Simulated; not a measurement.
## A failed many-body run on AlP (F-43m)

What is wrong with this input for AlP (F-43m)?

Program: an electronic-structure code. Level of theory: G0W0 on PBE, plane waves, PAW; PAW set soft_1. Results are calculated unless marked as measured.

## 1. The starting structure

The structure is cubic, space group F-43m (No. 216). Conventional cell: a = 5.473 Å, b = 5.473 Å, c = 5.473 Å, α = 90.00°, β = 90.00°, γ = 90.00°. Al has 4 P at 2.37 Å nearest. Nearest to P lie 4 Al at 2.37 Å. Farther neighbours are not listed.

The cell and positions are those that the Materials Project relaxed with its own functionals (PBE, PBE+U or r2SCAN), kept fixed.

## 2. First try

Input file input.yaml:

```yaml
crystal:
  lattice:
    - [0.0, 2.736483713, 2.736483713]
    - [2.736483713, 0.0, 2.736483713]
    - [2.736483713, 2.736483713, 0.0]
  atoms:
    - { symbol: Al, position: [0.0, 0.0, 0.0] }
    - { symbol: P, position: [0.75, 0.75, 0.75] }
kpoints:
  mp_grid: { grid: [4, 4, 4] }
hamiltonian:
  xc: pbe
  pseudopotentials: { kind: paw, paw: { folder: soft_1 } }
scf:
  occupations: { method: fixed }
gw:
  n_empty_bands: 66
  ecut_chi: 10
  qp_bands: [v2, c2]
  qp_kpoints: band_edges
  screening: { model: contour_deformation }
```

On the command line:

```bash
$ dft run input.yaml --threads 3 --pin off --max-ram 92160MiB --backend cuda --events-out ev --progress --plain --runs-dir out --devices 1 --max-vram 13GiB
```

Numbers of over 12 decimals in the logs are rounded to 6 here.

The log of the run:

```text
GPUs: using 1 of 1 available (devices: 1).
Engine: dft, x86_64-unknown-linux-gnu
Pseudopotentials: kind: paw
Pseudopotential: Al, paw, valence charge 3, recommended cutoff 420 eV (normal), soft_1/Al.paw
Pseudopotential: P, paw, valence charge 5, recommended cutoff 420 eV (normal), soft_1/P.paw
Functional definition: PBE
  parameter kappa = 0.804
  parameter beta = 0.066725
  exchange = pbe_x(kappa = kappa, mu = beta*pi^2/3)
  correlation = pbe_c(beta = beta)
device memory: the entry about to start is reckoned to put 0.7 GiB on a device that reports 43.5 GiB free (of which the cap on the GPU budget leaves the run 13.0 GiB)
GPU FFT provider: cuFFT
GPU libraries: cuBLAS 13.8.2, cuFFT 12.4.0, cuSOLVER 12.3.4
Crystal: 2 atoms, lattice volume = 40.983 Å³
Basis set: ecut = 420 eV, 821 PW (Γ)
Bands: 8, of which v1, the nominal top of the filled ones, is band 4 counted from 1 (3 counted from 0)
Symmetry: 24 space group operations
Space group: F-43m (ITA 216), of the structure as read, at distance tolerance 3.4e-5 Å
k-points: 8 of 64 (time reversal used)
Non-local potential: Al, projectors of the file, l = 0: 2, l = 1: 2, l = 2: 1
Non-local potential: P, projectors of the file, l = 0: 2, l = 1: 2, l = 2: 1
PAW form: soft (Blöchl's): semilocal exchange-correlation on the pseudo side does not see the compensation charge
PAW one-centre angular grid: Al, 110 points (default); XC on 64 Gauss nodes
PAW one-centre angular grid: P, 110 points (default); XC on 64 Gauss nodes
Initial density: superposition of atomic densities (chi_scale 0.1, normalization cell, long waves kept (reshape's long-wave potential 0.00 eV rms))
Initial wavefunctions: pseudopotential atomic-orbital guess
GPU buffer pool allocated for 19683 grid points (all kernels)
GPU transforms: local potential and band sums: pruned to the plane-wave sphere, on 25×25×25
Functional: x = pbe(κ = 0.804, μ = 0.219515), c = pbe(β = 0.066725)
SCF iter   1: F=—  HF=-1294.643975 eV  |F-HF|=—  |Δ(HF+E_count)|=         —  Δρ=4.56e-2  dr2=1.13e0  ethr=3.10e-3  ⟨swp⟩=5.4  Hψ=480  notcnv=0  defer=11
preconditioner: auto → none  [insulator: Δε(μ)=2.162 eV  Ē_g=10.148 eV  n_scr=8 (ndim 8)  ℏωp=16.4 eV  f_vac=0.000  ε∞_Penn≈3.6]
SCF iter   2: F=—  HF=-1294.362185 eV  |F-HF|=—  |Δ(HF+E_count)|=   2.82e-1  Δρ=1.94e-2  dr2=1.09e-1  ethr=3.10e-3  ⟨swp⟩=3.0  Hψ=193  notcnv=0  defer=11
SCF iter   3: F=—  HF=-1294.347460 eV  |F-HF|=—  |Δ(HF+E_count)|=   1.47e-2  Δρ=6.46e-3  dr2=1.39e-2  ethr=1.37e-3  ⟨swp⟩=1.6  Hψ=73  notcnv=0  defer=12
SCF iter   4: F=—  HF=-1294.346418 eV  |F-HF|=—  |Δ(HF+E_count)|=   1.04e-3  Δρ=5.26e-4  dr2=9.27e-5  ethr=1.73e-4  ⟨swp⟩=3.0  Hψ=106  notcnv=0  defer=12
SCF iter   5: F=—  HF=-1294.346461 eV  |F-HF|=—  |Δ(HF+E_count)|=   4.33e-5  Δρ=5.22e-5  dr2=9.27e-7  ethr=1.16e-6  ⟨swp⟩=2.0  Hψ=104  notcnv=0  defer=14
SCF iter   6: F=-1294.346462 eV  HF=-1294.346462 eV  |F-HF|=2.97e-8  |Δ(HF+E_count)|=   1.06e-6  Δρ=1.64e-5  dr2=5.57e-8  ethr=1.25e-9  ⟨swp⟩=7.0  Hψ=490  notcnv=0
SCF 1 converged in 6 iterations: F = -1294.346462 eV  dr2 = 5.57e-8
[...]
device memory: the entry about to start is reckoned to put 1.2 GiB on a device that reports 44.0 GiB free (of which the cap on the GPU budget leaves the run 13.0 GiB)
NSCF: frozen V_eff on 8 k-points
[...]
device memory: the entry about to start is reckoned to put 1.3 GiB on a device that reports 46.9 GiB free (of which the cap on the GPU budget leaves the run 13.0 GiB)
NSCF: frozen V_eff on 8 k-points
G₀W₀ screening: q 1/8
[... further progress lines ...]
device memory: the entry about to start is reckoned to put 0.3 GiB on a device that reports 50.9 GiB free (of which the cap on the GPU budget leaves the run 13.0 GiB)
NSCF: frozen V_eff on 1 k-points
SCF converged after 6 iterations
Free energy (F): -1294.346462 eV
Harris-Foulkes:  -1294.346462 eV  (|F-HF|=2.97e-8)
Internal energy: -1294.346462 eV  (E = F + TS)
E sigma→0 (E₀):  -1294.346462 eV
Fermi energy:    5.002941 eV
--- Per-component energies (eV) ---
  E_band       = 4.684675
  E_kinetic    = 92.424102
  E_local      = -79.337870  (includes V_loc(G=0)·N_el)
  E_nonlocal   = 42.505278
  E_hartree    = 25.489700
  E_xc         = -110.981619
  E_vxc        = -90.631797  (∫ρ·V_xc dr)
  E_paw        = -1027.726114  (= ΣΔE_a)
  E_vpaw       = -11.254657  (= ΣTr[D̂ρ^β])
  E_aug_tail   = -0.000002  (compensation charges beyond the density's cutoff)
  E_ewald      = -236.719938
  E_smearing   = -0.000000  (= −TS)
  E_closure    = -0.000000  (closes the sum)
  Σ components = -1294.346462   (vs F -1294.346462, Δ=0.00e0)
--- Band table (eV; the first three rows and the last of 8) ---
  k-point 0: bands = ["-6.4592", "5.0029", "5.0029", "5.0029", "8.2445", "9.5315", "9.5315", "9.5315"]
  k-point 1: bands = ["-5.8062", "1.8365", "4.5622", "4.5622", "8.2891", "10.1172", "10.1172", "11.8879"]
  k-point 2: bands = ["-4.7927", "-0.5045", "4.2425", "4.2425", "7.7780", "9.7917", "9.7917", "13.2412"]
  k-point 7: bands = ["-4.0850", "0.0902", "1.8517", "2.2056", "9.3073", "10.8952", "11.1185", "11.3346"]
--- G₀W₀: contour deformation, 6 samples at zero and on the imaginary axis and 2 off it, 64 q-points, 66 empty bands' worth ---
  eigenvalues of the whole cell's RPA ε∞ on this k-mesh (on a slab, of 1 + 4πα/V) = 12.2910, 12.2910, 12.2910; static W/v taken at q = 0 is 0.081360
  bands read: the sum over 70 bands ends inside a degenerate multiplet in 1 slot, whose members it reads at an even weight; the widest, k=0: bands 70 to 72 (counted from 1) at 1/3 each
  gw.qp_kpoints: band_edges: 6 of 8 stored k-points solved, in 1 pass; an edge of the gap read off the rows below is read off those points alone
    valence top: of the k-points left out ik 5 came nearest to being solved in a further pass, in band 4 (counted from 1, as in the quasiparticle table): it holds the edge there only if its correction is more favourable than any solved in that band by at least 0.838 eV; those differ by 0.220 eV
    conduction bottom: of the k-points left out ik 5 came nearest to being solved in a further pass, in band 5 (counted from 1, as in the quasiparticle table): it holds the edge there only if its correction is more favourable than any solved in that band by at least 2.172 eV; those differ by 0.487 eV
    ik  band        ε_KS         Σx   Σc(E_QP)       V_xc       Z   E_QP_lin       E_QP  E_QP is
     0     3      5.0029   -16.0151     2.3596   -13.8092  0.8088     5.1565     5.1567  root
     0     4      5.0029   -16.0151     2.3596   -13.8092  0.8088     5.1565     5.1567  root
     0     5      8.2445    -8.4157    -3.6184   -13.1018  0.8096     9.3263     9.3123  root
     0     6      9.5315    -6.2765    -3.6956   -11.0852  0.8000    10.6630    10.6445  root
     1     3      4.5622   -15.9157     2.4501   -13.5770  0.8051     4.6735     4.6736  root
     1     4      4.5622   -15.9157     2.4501   -13.5770  0.8051     4.6735     4.6736  root
     1     5      8.2891    -7.1936    -3.5252   -11.7393  0.8087     9.3223     9.3096  root
     1     6     10.1172    -5.9864    -3.8537   -10.9508  0.7947    11.2467    11.2279  root
     2     3      4.2425   -16.0020     2.5758   -13.5004  0.8020     4.3166     4.3167  root
     2     4      4.2425   -16.0020     2.5758   -13.5004  0.8020     4.3166     4.3167  root
     2     5      7.7780    -7.2879    -3.4109   -11.6710  0.8119     8.7607     8.7502  root
     2     6      9.7917    -5.4103    -3.7995   -10.2213  0.7983    10.8198    10.8031  root
     3     3      3.7210   -15.6194     2.6581   -12.9805  0.7963     3.7402     3.7402  root
     3     4      3.7210   -15.6194     2.6581   -12.9805  0.7963     3.7402     3.7402  root
[...]
4     6     10.2803    -6.2847    -3.8211   -11.1058  0.7942    11.2946    11.2803  root
     6     3      2.9103   -15.7255     2.9693   -12.6894  0.7856     2.8436     2.8436  root
     6     4      2.9103   -15.7255     2.9693   -12.6894  0.7856     2.8436     2.8436  root
     6     5      6.5740    -5.1774    -3.2599    -9.0179  0.8123     7.1578     7.1545  root
     6     6      7.4545    -6.0240    -3.3012   -10.1495  0.8132     8.2859     8.2789  root
```

Run time: 9.9 s. Hardware: 1 × NVIDIA H100 80GB HBM3 (shared by 6 runs) with 3 threads of AMD EPYC 7R13 (Zen 3), shared host; peak memory 0.98 GiB.

**What went wrong?**

The run ended normally, though the input holds a fault or crude settings.

The fault: screening cutoff of 10 eV. Nearly all local fields and short-range correlation are left out.

It printed a gap of 2.00 eV, which is an artefact of the settings.

## 3. A better input

G0W0 replaces the xc potential by the self-energy, built once from these orbitals. Only a window of levels is corrected, while the sums run over the empty bands that the input names. This step takes PAW set soft_1 files.

input.yaml, as its differences from that of step 2:

```diff
@@ -9,3 +9,3 @@
 kpoints:
-  mp_grid: { grid: [4, 4, 4] }
+  mp_grid: { grid: [6, 6, 6] }
 hamiltonian:
@@ -16,4 +16,4 @@
 gw:
-  n_empty_bands: 66
-  ecut_chi: 10
+  n_empty_bands: 122
+  ecut_chi: 120
   qp_bands: [v2, c2]
```

The log of the run:

```text
GPUs: using 1 of 1 available (devices: 1).
[...]
GPU FFT provider: cuFFT
GPU libraries: cuBLAS 13.8.2, cuFFT 12.4.0, cuSOLVER 12.3.4
Crystal: 2 atoms, lattice volume = 40.983 Å³
Basis set: ecut = 420 eV, 821 PW (Γ)
Bands: 8, of which v1, the nominal top of the filled ones, is band 4 counted from 1 (3 counted from 0)
[... 1 set-up line as in the run before ...]
[...]
k-points: 16 of 216 (time reversal used)
[...]
GPU buffer pool allocated for 19683 grid points (all kernels)
[...]
SCF iter   1: F=—  HF=-1294.709887 eV  |F-HF|=—  |Δ(HF+E_count)|=         —  Δρ=4.45e-2  dr2=1.06e0  ethr=3.10e-3  ⟨swp⟩=5.2  Hψ=950  notcnv=0  defer=27
[...]
SCF iter   6: F=-1294.433554 eV  HF=-1294.433554 eV  |F-HF|=1.57e-8  |Δ(HF+E_count)|=   1.44e-6  Δρ=7.58e-6  dr2=4.19e-8  ethr=1.25e-9  ⟨swp⟩=7.1  Hψ=900  notcnv=0
SCF 1 converged in 6 iterations: F = -1294.433554 eV  dr2 = 4.19e-8
[...]
0     3      4.9689   -15.8228     1.3809   -13.8078  0.7612     4.3306     4.3348  root
     0     4      4.9689   -15.8228     1.3809   -13.8078  0.7612     4.3306     4.3348  root
     0     5      8.2158    -8.6122    -4.1759   -13.1066  0.7762     8.5355     8.5343  root
     0     6      9.5195    -6.3581    -4.3895   -11.0929  0.7673     9.8665     9.8648  root
     1     3      4.7288   -15.7540     1.4498   -13.6615  0.7597     4.0816     4.0861  root
     1     4      4.7288   -15.7540     1.4498   -13.6615  0.7597     4.0816     4.0861  root
     1     5      8.5645    -7.5207    -4.1847   -12.0251  0.7749     8.8855     8.8843  root
     1     6      9.9496    -6.3186    -4.5357   -11.2008  0.7614    10.2982    10.2962  root
[...]
12     3      2.8844   -15.6099     2.1807   -12.6954  0.7418     2.1414     2.1506  root
    12     4      2.8844   -15.6099     2.1807   -12.6954  0.7418     2.1414     2.1506  root
    12     5      6.5613    -5.3173    -3.6410    -9.0374  0.7906     6.6404     6.6403  root
    12     6      7.4389    -6.1548    -3.7910   -10.1658  0.7864     7.6594     7.6589  root
[key lines of the parts left out:]
SCF converged after 6 iterations
Free energy (F): -1294.433554 eV
Fermi energy:    4.968858 eV
```

Run time: 13 s. Hardware: 1 × NVIDIA H100 80GB HBM3 (shared by 6 runs) with 3 threads; peak memory 1 GiB.

Numbers from this step:

| Property | Result |
| --- | --- |
| bands summed | 126 |
| RPA ε∞ on this mesh (eigenvalues) | 8.327, 8.327, 8.327 |
| plane waves in the screening matrix | 113 |
| q-points in the mesh | 216 |
| G0W0 gap on the mesh | 2.306 eV |
| k of the valence top | 0, 0, 0 |
| k of the conduction bottom | 0, -0.5, -0.5 |
| starting gap on the mesh | 1.592 eV |
| Z at the valence top | 0.7612 |
| Z at the conduction bottom | 0.7906 |
| least direct G0W0 gap on the computed points | 4.200 eV |

The gap on the mesh goes from 1.59 eV to 2.31 eV, a correction of +0.71 eV. Between the two edge states, bare exchange in place of the xc potential would open the gap by 5.74 eV, and correlation takes back 5.02 eV.

## 4. What came out

- first try: converged after 9.9 s
- better run: G0W0 gap on the mesh 2.31 eV (6×6×6 mesh, 122 empty bands, screening to 120 eV, PAW set soft_1 files)

What this shows: The second run differs in: mesh, empty bands and screening cutoff (eV). Bands and cutoff are finite, so the gap is not at the basis limit. The miss can reach some tenths of an eV and take either sign; the mesh is an error of its own.

[Paths, hosts, dates, memory and timing lines, banners, echoed tables and standing remarks are left out of the program output.]

[Logs are printed without paths, hosts, clocks, repeated set-up lines and the standing remarks that a program may print on its own settings, such as how far it seeks lower states.]

[Runs of the session that timed out or met a known fault of the program may be left out.]

[Cells called generated may have been cut or substituted from an entry of the Crystallography Open Database or the Materials Project.]

[Hosts, paths, dates, database ids (printed as entryN), source tags and the programs' standing remarks are cut or masked in the printed files.]
